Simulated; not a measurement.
Records of electronic-structure calculations.

### Monolayer T-CdBr2, strain +3 %: surface electronic structure

The cell holds 3 atoms: 2 Br and 1 Cd. Cell: a = 4.069 Å, b = 4.069 Å, c = 18.112 Å, α = 90.0°, β = 90.0°, γ = 120.0°. It derives from CdBr2. How the cell was made: sheets cut from a layered crystal; 1 sheet; biaxial strain (%): 3.; then relaxed. Regions: L1, 1 atom (1 Br); L2, 1 atom (1 Cd); L3, 1 atom (1 Br). Vacuum lies along c.

```xyz
3
Lattice="4.0685 0.0000 0.0000 -2.0343 3.5234 0.0000 0.0000 0.0000 18.1117" Properties=species:S:1:pos:R:3
Br    0.0000    2.3489   10.5579
Cd    2.0343    1.1745    9.0558
Br    0.0000    0.0000    7.5538
```

```yaml
method: DFT, PBEsol, plane-wave PAW, scalar-relativistic; PAW set soft_1
program: unnamed code
settings_of_one_run: cutoff 420 eV, 6×6×1 k-mesh, Fermi-Dirac occupations, smearing width 0.02 eV, photon energies (21.2, 150, 1486.7, 8047.8) eV, gaussian fwhm 0.2 eV, lorentzian fwhm at zero 0.05 eV, lorentzian slope 0.08 eV per eV, sample temperature 20 K, light unpolarised, analyser angle 45 deg from the beam (unpolarised) or the polarisation (linear), emission gaussian fwhm 0.5 eV, emission angle 60 deg from the normal, DOS method Gaussian, spectral half width 0.2 eV, supercell matrix ([1, 0, 0], [0, 1, 0], [0, 0, 1]), primitive lattice ([4.0685, 0.0, 0.0], [-2.03425, 3.523424, 0.0], [0.0, 0.0, 18.111667]) Å, paw, PAW set soft 1
cost: 2 runs, 6.7 s in all on 4 threads of Arm Neoverse V1, shared host (the runs of this entry)
notes: The program’s warnings: xc potential rough in thin density. Spin–orbit coupling is left out, which matters for the heavy atoms here. The affinity uses the Kohn–Sham gap, which is too small, so the true affinity is lower and the true ionisation potential usually higher.
ionisation_potential: 7.33 eV
electron_affinity_kohn_sham: 4.06 eV
```

The valence top of monolayer T-CdBr2, strain +3 % lies 7.33 eV below the vacuum and the lowest empty level 4.06 eV. The gap on the path is nearly direct (the least direct gap, at Γ, is within 0.03 eV).

[Logs are printed without paths, hosts, clocks, repeated set-up lines and the standing remarks that a program may print on its own settings, such as how far it seeks lower states.]

[Hosts, paths, dates, database ids (printed as entryN), source tags and the programs' standing remarks are cut or masked in the printed files.]

[Maps of the electrostatic potential energy from the program leave out the sawtooth potential of an applied field or a dipole correction, so their vacuum need not be flat; work functions include it.]
